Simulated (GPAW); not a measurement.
# O K-edge XANES of Ta2O5 (Pmmm), part 3 of 3

Aim: the dependence of the O K near-edge features of Ta2O5 (Pmmm) on volume.

GPAW 26.7.0; X-ray absorption from dipole matrix elements to empty bands, plane-wave PAW PBE.

So far. Step 4 (Spectrum with XCH, O atom 4): The total-energy difference is 538.03 eV. One term is added: -8.91 eV, since the hole is spin-paired here and a spin-polarised one costs that much less in the free atom (computed apart). The photon energy is then 529.12 eV. The functional leaves an error of a few eV in such absolute values. Step 6 (Spectrum with XCH, O atom 4): The scaled spectrum changes by 16 % r.m.s. A shift of +0.4 eV leaves 9 %.

## Step 7: Supercell without a hole, the energy reference

Level of this step: plane-wave PAW DFT, PBE, self-consistent field (GPAW).

The cell changes for the next run, so it gets a reference energy of its own.

The cell differs from the one that the last finished run ended in (a 5.249 → 5.304 Å, b 5.249 → 5.304 Å, c 7.076 → 7.150 Å).

scf.py reads:

```python
import numpy as np
from ase import Atoms
from ase.parallel import parprint, paropen
from gpaw import GPAW, PW, FermiDirac, Mixer, MixerDif, setup_paths
from gpaw.test import gen
setup_paths.insert(0, '.')
gen('O', name='nch1s', xcname='PBE', corehole=(1, 0, 0), write_xml=True)
from gpaw.mpi import world
world.barrier()

atoms = Atoms('Ta4O10',
    cell=[[-3.63985605, 3.85763367, 0],
     [-3.63985605, -3.85763367, 0],
     [3.63985605, 0, 6.15419773]],
    scaled_positions=[[0, 0, 0],
     [0.5, 0.5, 0],
     [0, 0, 0.5],
     [0.5, 0.5, 0.5],
     [0.25, 0.75, 0],
     [0.75, 0.25, 0],
     [0.75, 0.75, 0],
     [0.25, 0.25, 0],
     [0.25, 0.75, 0.5],
     [0.75, 0.25, 0.5],
     [0.3405, 0.3405, 0.681],
     [0.8405, 0.8405, 0.681],
     [0.1595, 0.1595, 0.319],
     [0.6595, 0.6595, 0.319]],
    pbc=True)
atoms.calc = calc = GPAW(legacy_gpaw=True, mode=PW(500, force_complex_dtype=True), xc='PBE', setups={6: 'nch1s'},
    kpts={'size': (4, 4, 4), 'gamma': True}, occupations=FermiDirac(0.1),
    charge=0, mixer=Mixer(0.1, 5, 50), maxiter=150,
    convergence={'density': 0.0001, 'eigenstates': 1e-6}, txt='scf.txt')
energy = atoms.get_potential_energy() + calc.get_reference_energy()
ef = calc.get_fermi_level()
out = dict(energy=energy, fermi=ef, forces=atoms.get_forces().tolist())
parprint(f'all-electron energy {energy:.4f} eV, Fermi level {ef:.4f} eV')
ev = np.array([[calc.get_eigenvalues(k, s) for k in range(len(calc.get_ibz_k_points()))] for s in range(calc.get_number_of_spins())])
out['homo'], out['lumo'], out['counts'] = ev[ev < ef].max(), ev[ev > ef].min(), sorted(set((ev < ef).sum((0, 2)).tolist()))
out['filled'] = (ev[:, 0] < ef).sum(1).tolist()
import json
with paropen('out.json', 'w') as f:
    json.dump(out, f)
```

On the command line:

```bash
> OMP_NUM_THREADS=1 mpirun -n 4 gpaw python scf.py
```

Numbers of over 12 decimals in the logs are rounded to 6 here.

Log:

```text
Input parameters:
  convergence: {density: 0.0001,
                eigenstates: 1e-06}
  kpts: {gamma: True,
         size: (4, 4, 4)}
  maxiter: 150
  mixer: {backend: pulay,
          beta: 0.1,
          method: separate,
          nmaxold: 5,
          weight: 50}
  mode: {ecut: 500.0,
         force_complex_dtype: True,
         name: pw}
  occupations: {fixmagmom: False,
                name: fermi-dirac,
[...]
<dir> UserWarning: Initial realspace grid (28,28,40) inconsistent with symmetries.
  warnings.warn(
<dir> UserWarning: Initial realspace grid (28,28,40) inconsistent with symmetries.
  warnings.warn(
<dir> UserWarning: Using symmetrized grid: (40,40,40).

  warnings.warn('Using symmetrized grid: ({},{},{}).\n'.format(*N_c))
<dir> UserWarning: Using symmetrized grid: (40,40,40).

  warnings.warn('Using symmetrized grid: ({},{},{}).\n'.format(*N_c))
all-electron energy -1717219.6293 eV, Fermi level 6.3034 eV
[key lines of the parts left out:]
Converged after 17 iterations.
Dipole moment: (-0.000000, -0.000000, 0.000000) |e|*Ang
Free energy:   -121.351128
Fermi level: 6.30342
```

Wall time 49 s (4 MPI ranks of AMD EPYC 9R14 (Zen 4), shared host); peak memory 0.37 GiB.

Reference energy: -1717219.629 eV with the cores included.

## Step 8: Spectrum with XCH, O atom 4

Shorter bonds are expected to push antibonding states and scattering resonances up, and longer ones down; the cell is scaled to test that.

Changed against the first core-hole run: volume scale from 1 to 0.97.

xas.py reads:

```python
import numpy as np
from ase import Atoms
from ase.parallel import parprint, paropen
from gpaw import GPAW, PW, FermiDirac, Mixer, MixerDif, setup_paths
from gpaw.test import gen
setup_paths.insert(0, '.')
gen('O', name='fch1s', xcname='PBE', corehole=(1, 0, 1), write_xml=True)
from gpaw.mpi import world
world.barrier()

atoms = Atoms('Ta4O10',
    cell=[[-3.63985605, 3.85763367, 0],
     [-3.63985605, -3.85763367, 0],
     [3.63985605, 0, 6.15419773]],
    scaled_positions=[[0, 0, 0],
     [0.5, 0.5, 0],
     [0, 0, 0.5],
     [0.5, 0.5, 0.5],
     [0.25, 0.75, 0],
     [0.75, 0.25, 0],
     [0.75, 0.75, 0],
     [0.25, 0.25, 0],
     [0.25, 0.75, 0.5],
     [0.75, 0.25, 0.5],
     [0.3405, 0.3405, 0.681],
     [0.8405, 0.8405, 0.681],
     [0.1595, 0.1595, 0.319],
     [0.6595, 0.6595, 0.319]],
    pbc=True)
atoms.calc = calc = GPAW(legacy_gpaw=True, mode=PW(500, force_complex_dtype=True), xc='PBE', setups={6: 'fch1s'},
    kpts={'size': (4, 4, 4), 'gamma': True}, occupations=FermiDirac(0.1),
    charge=-1, mixer=Mixer(0.1, 5, 50), maxiter=150,
    convergence={'density': 0.0001, 'eigenstates': 1e-6}, txt='scf.txt')
energy = atoms.get_potential_energy() + calc.get_reference_energy()
ef = calc.get_fermi_level()
out = dict(energy=energy, fermi=ef, forces=atoms.get_forces().tolist())
parprint(f'all-electron energy {energy:.4f} eV, Fermi level {ef:.4f} eV')
ev = np.array([[calc.get_eigenvalues(k, s) for k in range(len(calc.get_ibz_k_points()))] for s in range(calc.get_number_of_spins())])
out['homo'], out['lumo'], out['counts'] = ev[ev < ef].max(), ev[ev > ef].min(), sorted(set((ev < ef).sum((0, 2)).tolist()))
out['filled'] = (ev[:, 0] < ef).sum(1).tolist()

from ase.units import Ha
from gpaw.xas import dipole_matrix_elements
nb = int(calc.get_number_of_electrons() / 2) + 126
top, nb = nb, nb + 8 + nb // 12
nscf = calc.fixed_density(kpts={'size': (5, 5, 5), 'gamma': True}, nbands=nb,
    convergence={'bands': top, 'eigenstates': 5e-3}, maxiter=60, txt='nscf.txt')
cell = atoms.cell.array
ops = [cell.T @ U.T @ np.linalg.inv(cell.T) for U in nscf.wfs.kd.symmetry.op_scc]
E = np.arange(-6, 34, 0.1)
fwhm = np.interp(E, [4, 25], [0.9, 3.5])
Y, X, zero, highest = 0, 0, 1e9, 1e9
for spin in range(nscf.get_number_of_spins()):
    wfs = nscf.wfs
    mine = wfs.bd.get_slice()  # this rank's bands
    A = dipole_matrix_elements(wfs.setups[6])
    eps = np.zeros((wfs.kd.nibzkpts, nb))
    d = np.zeros((3, A.shape[1], wfs.kd.nibzkpts, nb), complex)
    for kpt in wfs.kpt_u:
        if kpt.s == spin and 6 in kpt.P_ani:
            eps[kpt.k, mine] = kpt.eps_n * Ha
            d[:, :, kpt.k, mine] = (kpt.weight * wfs.nspins / 2) ** 0.5 * np.inner(A, kpt.P_ani[6])
    world.sum(eps)
    world.sum(d)
    T = np.einsum('amkn,bmkn->abkn', d, d.conj()).real
    T = sum(np.einsum('ai,ijkn,bj->abkn', R, T, R) for R in ops) / len(ops)
    empty = eps > ef
    zero, highest = min(zero, eps[empty].min()), min(highest, eps[:, top - 1].min())
    lines = [(eps, T, empty)] if spin == 0 else lines + [(eps, T, empty)]
for eps, T, empty in lines:
    f = np.einsum('aakn->akn', T).reshape(3, -1)
    x = eps.ravel() - zero
    w = np.interp(x, E, fwhm) / 2.35482
    g = np.exp(-0.5 * ((E[:, None] - x) / w) ** 2) / (w * (2 * np.pi) ** 0.5)
    Y = Y + (f * empty.ravel()) @ g.T
    X = X + (f * ~empty.ravel()) @ g.T
out.update(E=E.round(2).tolist(), xas=Y.tolist(), xes=X.tolist(), zero=zero, valid=highest - zero, nk=len(eps), nb=nb)
for i in range(0, len(E), 10):
    parprint(f'{E[i]:7.2f}', *(f'{v:10.3e}' for v in Y[:, i]))
import json
with paropen('out.json', 'w') as f:
    json.dump(out, f)
```

On the command line:

```bash
> OMP_NUM_THREADS=1 mpirun -n 4 gpaw python xas.py
```

Log:

```text
Input parameters:
  charge: -1
  convergence: {density: 0.0001,
                eigenstates: 1e-06}
  kpts: {gamma: True,
         size: (4, 4, 4)}
  maxiter: 150
  mixer: {backend: pulay,
          beta: 0.1,
          method: separate,
          nmaxold: 5,
          weight: 50}
  mode: {ecut: 500.0,
         force_complex_dtype: True,
         name: pw}
  occupations: {fixmagmom: False,
[...]
warnings.warn('Using symmetrized grid: ({},{},{}).\n'.format(*N_c))
<dir> UserWarning: Initial realspace grid (28,28,40) inconsistent with symmetries.
  warnings.warn(
<dir> UserWarning: Using symmetrized grid: (40,40,40).

  warnings.warn('Using symmetrized grid: ({},{},{}).\n'.format(*N_c))
all-electron energy -1716681.5234 eV, Fermi level 7.5800 eV
[...]
32.00  1.579e-05  4.746e-05  3.566e-05
  33.00  1.746e-05  5.760e-05  4.471e-05
[key lines of the parts left out:]
Converged after 16 iterations.
Dipole moment: (-0.441199, -0.000000, 0.000000) |e|*Ang
Free energy:   -138.111432
Fermi level: 7.57999
```

Elapsed: 2 min, on 4 MPI ranks; peak memory 0.57 GiB.

```tsv
E (eV)	first run	this run
-2.0	0.00	0.00
-1.0	0.00	0.00
0.0	0.42	0.41
1.0	0.72	0.69
2.0	0.92	0.86
3.0	1.79	1.68
4.0	0.70	0.87
5.0	0.20	0.28
6.0	0.34	0.27
7.0	1.00	0.87
8.0	1.41	1.28
9.0	1.08	1.19
10.0	1.29	1.15
11.0	1.43	1.40
12.0	1.34	1.37
13.0	1.51	1.48
14.0	1.44	1.51
15.0	1.04	1.18
16.0	0.74	0.82
17.0	0.67	0.67
18.0	0.77	0.74
19.0	0.83	0.83
20.0	0.78	0.81
21.0	0.77	0.78
22.0	0.78	0.79
23.0	0.69	0.73
24.0	0.52	0.57
25.0	0.39	0.42
26.0	0.35	0.35
27.0	0.37	0.35
28.0	0.39	0.38
29.0	0.39	0.39
30.0	0.42	0.40
31.0	0.50	0.44
32.0	0.61	0.54
```

Against the first run the r.m.s. difference is 8 %. The highest intensity below 16 eV goes from 3.1 eV (1.83) to 3.3 eV (1.86).

The photon energy of the zero moves by +0.07 eV.

## Step 9: Reference energy of the supercell

The cell changes for the next run, so it gets a reference energy of its own.

The cell differs from the one that the last finished run ended in (a 5.304 → 5.411 Å, b 5.304 → 5.411 Å, c 7.150 → 7.294 Å).

Changes to scf.py since step 7:

```diff
@@ -11,5 +11,5 @@
 atoms = Atoms('Ta4O10',
-    cell=[[-3.63985605, 3.85763367, 0],
-     [-3.63985605, -3.85763367, 0],
-     [3.63985605, 0, 6.15419773]],
+    cell=[[-3.71340831, 3.93558667, 0],
+     [-3.71340831, -3.93558667, 0],
+     [3.71340831, 0, 6.27855846]],
     scaled_positions=[[0, 0, 0],
```

On the command line:

```bash
> OMP_NUM_THREADS=1 mpirun -n 4 gpaw python scf.py
```

Log:

```text
Input parameters:
  convergence: {density: 0.0001,
                eigenstates: 1e-06}
  kpts: {gamma: True,
         size: (4, 4, 4)}
  maxiter: 150
  mixer: {backend: pulay,
          beta: 0.1,
          method: separate,
          nmaxold: 5,
          weight: 50}
  mode: {ecut: 500.0,
         force_complex_dtype: True,
         name: pw}
  occupations: {fixmagmom: False,
                name: fermi-dirac,
[...]
warnings.warn('Using symmetrized grid: ({},{},{}).\n'.format(*N_c))
<dir> UserWarning: Using symmetrized grid: (40,40,40).

  warnings.warn('Using symmetrized grid: ({},{},{}).\n'.format(*N_c))
<dir> UserWarning: Initial realspace grid (28,28,40) inconsistent with symmetries.
  warnings.warn(
<dir> UserWarning: Using symmetrized grid: (40,40,40).

  warnings.warn('Using symmetrized grid: ({},{},{}).\n'.format(*N_c))
all-electron energy -1717220.3265 eV, Fermi level 5.5749 eV
[key lines of the parts left out:]
Converged after 17 iterations.
Dipole moment: (-0.000000, -0.000000, -0.000000) |e|*Ang
Free energy:   -122.053007
Fermi level: 5.57492
```

Run time: 47 s. Hardware: 4 MPI ranks; peak memory 0.37 GiB.

Reference energy: -1717220.326 eV with the cores included.

## Step 10: Spectrum with XCH, O atom 4

Shorter bonds are expected to push antibonding states and scattering resonances up, and longer ones down; the cell is scaled to test that.

Changed against the first core-hole run: volume scale from 1 to 1.03.

Changes to xas.py since step 8:

```diff
@@ -11,5 +11,5 @@
 atoms = Atoms('Ta4O10',
-    cell=[[-3.63985605, 3.85763367, 0],
-     [-3.63985605, -3.85763367, 0],
-     [3.63985605, 0, 6.15419773]],
+    cell=[[-3.71340831, 3.93558667, 0],
+     [-3.71340831, -3.93558667, 0],
+     [3.71340831, 0, 6.27855846]],
     scaled_positions=[[0, 0, 0],
@@ -43,3 +43,3 @@
 from gpaw.xas import dipole_matrix_elements
-nb = int(calc.get_number_of_electrons() / 2) + 126
+nb = int(calc.get_number_of_electrons() / 2) + 132
 top, nb = nb, nb + 8 + nb // 12
```

On the command line:

```bash
> OMP_NUM_THREADS=1 mpirun -n 4 gpaw python xas.py
```

Log:

```text
Input parameters:
  charge: -1
  convergence: {density: 0.0001,
                eigenstates: 1e-06}
  kpts: {gamma: True,
         size: (4, 4, 4)}
  maxiter: 150
  mixer: {backend: pulay,
          beta: 0.1,
          method: separate,
          nmaxold: 5,
          weight: 50}
  mode: {ecut: 500.0,
         force_complex_dtype: True,
         name: pw}
  occupations: {fixmagmom: False,
[...]
warnings.warn('Using symmetrized grid: ({},{},{}).\n'.format(*N_c))
<dir> UserWarning: Initial realspace grid (28,28,40) inconsistent with symmetries.
  warnings.warn(
<dir> UserWarning: Using symmetrized grid: (40,40,40).

  warnings.warn('Using symmetrized grid: ({},{},{}).\n'.format(*N_c))
all-electron energy -1716682.3674 eV, Fermi level 6.7561 eV
[...]
32.00  1.970e-05  5.770e-05  4.677e-05
  33.00  2.415e-05  6.262e-05  5.729e-05
[key lines of the parts left out:]
Converged after 18 iterations.
Dipole moment: (-0.451210, -0.000000, -0.000000) |e|*Ang
Free energy:   -138.960966
Fermi level: 6.75607
```

It took 2.3 min on 4 MPI ranks; peak memory 0.59 GiB.

```tsv
E (eV)	first run	this run
-2.0	0.00	0.00
-1.0	0.00	0.00
0.0	0.42	0.42
1.0	0.72	0.75
2.0	0.92	0.99
3.0	1.79	1.81
4.0	0.70	0.59
5.0	0.20	0.16
6.0	0.34	0.42
7.0	1.00	1.19
8.0	1.41	1.39
9.0	1.08	1.07
10.0	1.29	1.42
11.0	1.43	1.42
12.0	1.34	1.32
13.0	1.51	1.55
14.0	1.44	1.32
15.0	1.04	0.93
16.0	0.74	0.70
17.0	0.67	0.68
18.0	0.77	0.79
19.0	0.83	0.82
20.0	0.78	0.77
21.0	0.77	0.78
22.0	0.78	0.76
23.0	0.69	0.64
24.0	0.52	0.47
25.0	0.39	0.37
26.0	0.35	0.36
27.0	0.37	0.38
28.0	0.39	0.39
29.0	0.39	0.40
30.0	0.42	0.46
31.0	0.50	0.56
32.0	0.61	0.68
```

Against the first run the r.m.s. difference is 8 %. The highest intensity below 16 eV goes from 3.1 eV (1.83) to 3.0 eV (1.81).

The photon energy of the zero moves by -0.07 eV.

## Step 11: Supercell without a hole, the energy reference

The cell changes for the next run, so it gets a reference energy of its own.

The cell differs from the one that the last finished run ended in (a 5.411 → 5.463 Å, b 5.411 → 5.463 Å, c 7.294 → 7.365 Å).

Changes to scf.py since step 9:

```diff
@@ -11,5 +11,5 @@
 atoms = Atoms('Ta4O10',
-    cell=[[-3.71340831, 3.93558667, 0],
-     [-3.71340831, -3.93558667, 0],
-     [3.71340831, 0, 6.27855846]],
+    cell=[[-3.74911635, 3.97343117, 0],
+     [-3.74911635, -3.97343117, 0],
+     [3.74911635, 0, 6.33893292]],
     scaled_positions=[[0, 0, 0],
```

On the command line:

```bash
> OMP_NUM_THREADS=1 mpirun -n 4 gpaw python scf.py
```

Log:

```text
Input parameters:
  convergence: {density: 0.0001,
                eigenstates: 1e-06}
  kpts: {gamma: True,
         size: (4, 4, 4)}
  maxiter: 150
  mixer: {backend: pulay,
          beta: 0.1,
          method: separate,
          nmaxold: 5,
          weight: 50}
  mode: {ecut: 500.0,
         force_complex_dtype: True,
         name: pw}
  occupations: {fixmagmom: False,
                name: fermi-dirac,
[...]
warnings.warn(
<dir> UserWarning: Using symmetrized grid: (40,40,40).

  warnings.warn('Using symmetrized grid: ({},{},{}).\n'.format(*N_c))
<dir> UserWarning: Using symmetrized grid: (40,40,40).

  warnings.warn('Using symmetrized grid: ({},{},{}).\n'.format(*N_c))
<dir> UserWarning: Using symmetrized grid: (40,40,40).

  warnings.warn('Using symmetrized grid: ({},{},{}).\n'.format(*N_c))
all-electron energy -1717220.2908 eV, Fermi level 5.2373 eV
[key lines of the parts left out:]
Converged after 17 iterations.
Dipole moment: (-0.000000, 0.000000, 0.000000) |e|*Ang
Free energy:   -122.020257
Fermi level: 5.23733
```

It took 51 s on 4 MPI ranks; peak memory 0.37 GiB; 3.4 min of CPU time.

Reference energy: -1717220.291 eV with the cores included.

## Step 12: Spectrum with XCH, O atom 4

Shorter bonds are expected to push antibonding states and scattering resonances up, and longer ones down; the cell is scaled to test that.

Changed against the first core-hole run: volume scale from 1 to 1.06.

Changes to xas.py since step 10:

```diff
@@ -11,5 +11,5 @@
 atoms = Atoms('Ta4O10',
-    cell=[[-3.71340831, 3.93558667, 0],
-     [-3.71340831, -3.93558667, 0],
-     [3.71340831, 0, 6.27855846]],
+    cell=[[-3.74911635, 3.97343117, 0],
+     [-3.74911635, -3.97343117, 0],
+     [3.74911635, 0, 6.33893292]],
     scaled_positions=[[0, 0, 0],
@@ -43,3 +43,3 @@
 from gpaw.xas import dipole_matrix_elements
-nb = int(calc.get_number_of_electrons() / 2) + 132
+nb = int(calc.get_number_of_electrons() / 2) + 135
 top, nb = nb, nb + 8 + nb // 12
```

On the command line:

```bash
> OMP_NUM_THREADS=1 mpirun -n 4 gpaw python xas.py
```

Log:

```text
Input parameters:
  charge: -1
  convergence: {density: 0.0001,
                eigenstates: 1e-06}
  kpts: {gamma: True,
         size: (4, 4, 4)}
  maxiter: 150
  mixer: {backend: pulay,
          beta: 0.1,
          method: separate,
          nmaxold: 5,
          weight: 50}
  mode: {ecut: 500.0,
         force_complex_dtype: True,
         name: pw}
  occupations: {fixmagmom: False,
[...]
warnings.warn(
<dir> UserWarning: Using symmetrized grid: (40,40,40).

  warnings.warn('Using symmetrized grid: ({},{},{}).\n'.format(*N_c))
<dir> UserWarning: Using symmetrized grid: (40,40,40).

  warnings.warn('Using symmetrized grid: ({},{},{}).\n'.format(*N_c))
all-electron energy -1716682.4042 eV, Fermi level 6.3734 eV
[...]
32.00  2.277e-05  6.078e-05  5.281e-05
  33.00  2.934e-05  6.561e-05  6.271e-05
[key lines of the parts left out:]
Converged after 18 iterations.
Dipole moment: (-0.455760, -0.000000, 0.000000) |e|*Ang
Free energy:   -139.000304
Fermi level: 6.37342
```

The job ended after 2.2 min (4 MPI ranks; peak memory 0.6 GiB).

```tsv
E (eV)	first run	this run
-2.0	0.00	0.00
-1.0	0.00	0.00
0.0	0.42	0.41
1.0	0.72	0.78
2.0	0.92	1.06
3.0	1.79	1.77
4.0	0.70	0.53
5.0	0.20	0.16
6.0	0.34	0.51
7.0	1.00	1.38
8.0	1.41	1.28
9.0	1.08	1.13
10.0	1.29	1.52
11.0	1.43	1.35
12.0	1.34	1.36
13.0	1.51	1.54
14.0	1.44	1.19
15.0	1.04	0.85
16.0	0.74	0.67
17.0	0.67	0.70
18.0	0.77	0.81
19.0	0.83	0.80
20.0	0.78	0.76
21.0	0.77	0.78
22.0	0.78	0.74
23.0	0.69	0.59
24.0	0.52	0.43
25.0	0.39	0.36
26.0	0.35	0.37
27.0	0.37	0.39
28.0	0.39	0.40
29.0	0.39	0.43
30.0	0.42	0.51
31.0	0.50	0.63
32.0	0.61	0.75
```

The scaled spectrum changes by 15 % r.m.s. A shift of -0.2 eV leaves 8 %. The highest intensity below 16 eV goes from 3.1 eV (1.83) to 2.9 eV (1.80).

The photon energy of the zero moves by -0.15 eV.

## Step 13: The volumes side by side

```tsv
volume	nearest distance (Å)	shift of the zero (eV)	maximum 1 (eV above own zero)	maximum 2 (eV above own zero)	maximum 3 (eV above own zero)
0.94	1.801	+0.14	3.4	8.8	13.8
0.97	1.820	+0.07	3.3	8.4	13.6
1	1.839	+0.00	3.1	8.0	13.4
1.03	1.857	-0.07	3.0	7.6	13.1
1.06	1.875	-0.15	2.9	7.4	12.8
```

The curves, each shifted by its zero's change so that they share one photon-energy axis, counted from the zero at V × 1:

```tsv
E (eV)	V × 0.94	V × 0.97	V × 1	V × 1.03	V × 1.06
-2.0	0.00	0.00	0.00	0.00	0.00
-1.0	0.00	0.00	0.00	0.01	0.01
0.0	0.30	0.35	0.42	0.47	0.51
1.0	0.65	0.67	0.72	0.79	0.83
2.0	0.81	0.84	0.92	1.04	1.18
3.0	1.35	1.59	1.79	1.80	1.62
4.0	1.41	0.99	0.70	0.55	0.45
5.0	0.42	0.31	0.20	0.16	0.17
6.0	0.20	0.25	0.34	0.47	0.60
7.0	0.69	0.83	1.00	1.25	1.48
8.0	1.05	1.26	1.41	1.36	1.20
9.0	1.29	1.21	1.08	1.08	1.19
10.0	1.07	1.13	1.29	1.44	1.54
11.0	1.27	1.39	1.43	1.40	1.31
12.0	1.38	1.37	1.34	1.34	1.41
13.0	1.44	1.46	1.51	1.55	1.51
14.0	1.55	1.52	1.44	1.29	1.13
15.0	1.35	1.20	1.04	0.90	0.81
16.0	0.98	0.84	0.74	0.69	0.67
17.0	0.72	0.67	0.67	0.69	0.72
18.0	0.69	0.73	0.77	0.80	0.81
19.0	0.81	0.83	0.83	0.81	0.79
20.0	0.84	0.81	0.78	0.77	0.76
21.0	0.79	0.78	0.77	0.78	0.78
22.0	0.79	0.79	0.78	0.76	0.72
23.0	0.78	0.74	0.69	0.62	0.56
24.0	0.66	0.59	0.52	0.46	0.42
25.0	0.49	0.43	0.39	0.36	0.36
26.0	0.38	0.35	0.35	0.36	0.37
27.0	0.34	0.35	0.37	0.38	0.39
28.0	0.36	0.38	0.39	0.39	0.40
29.0	0.39	0.39	0.39	0.41	0.43
30.0	0.39	0.40	0.42	0.46	0.52
31.0	0.40	0.44	0.50	0.57	0.65
32.0	0.46	0.53	0.61	0.69	0.77
```

## Step 14: What came out

| Item | Value |
| --- | --- |
| absorber and edge | O K, atom 4 of the ground-state input (counted from 1) |
| surroundings | 2 Ta at 1.84 Å (linear, site symmetry mmm) |
| highest intensity below 16 eV | 3.1 eV above the zero, height 1.83 |
| photon energy of the zero, with the added terms | 529.1 eV (raw 538.0 eV; uncertain by a few eV) |

**Reading.** From V × 0.94 to V × 1.06 the nearest distance grows by 0.074 Å and the zero moves by -0.29 eV. Above their own zero, the maxima move from 3.4 to 2.9 eV, from 8.8 to 7.4 eV and from 13.8 to 12.8 eV. The O K edge of atom 4, with 2 Ta at 1.84 Å (linear, site symmetry mmm), has its highest intensity of the first 16 eV at 3.1 eV above the zero, near 532 eV in photon energy (uncertain by a few eV), 1.8 times the mean level of the first 20 eV (Gaussian full width 0.9 eV up to 4 eV, rising linearly to 3.5 eV at 25 eV). At the O K edge of atom 4 polarisation matters most near 13.1 eV, where the curves differ by 3.1 on this scale. The unit cell's mesh shows no gap over 0.35 eV. That is right for a metallic compound; for a small-gap or correlated insulator it would be the fault of the functional or of the assumed magnetic order, and the hole would be screened too well. The crystal has 4 inequivalent O sites and not all are shown here, while a measurement adds them all. The holes are only 5.4 Å apart, so the shape is probably not converged with cell size; no larger cell was run here. The mesh is coarse (0.26 Å⁻¹ between points), so small maxima may be mesh ripples. The structure is a published determination, not relaxed.

[Banner, clock and machine lines of the logs are left out without a mark of their own.]

[Logs are printed without paths, hosts, clocks, repeated set-up lines and the standing remarks that a program may print on its own settings, such as how far it seeks lower states.]

[Hosts, paths, dates, database ids (printed as entryN), source tags and the programs' standing remarks are cut or masked in the printed files.]

[Lists of maxima count a maximum above −3 eV only where it reaches 4 % of the highest in the window and stands out from its surroundings by 2 % of it (1.5 % where it reaches 55 %); shoulders and weaker maxima are passed over, and of the rest the first, up to two pre-edge ones and the few strongest are named.]
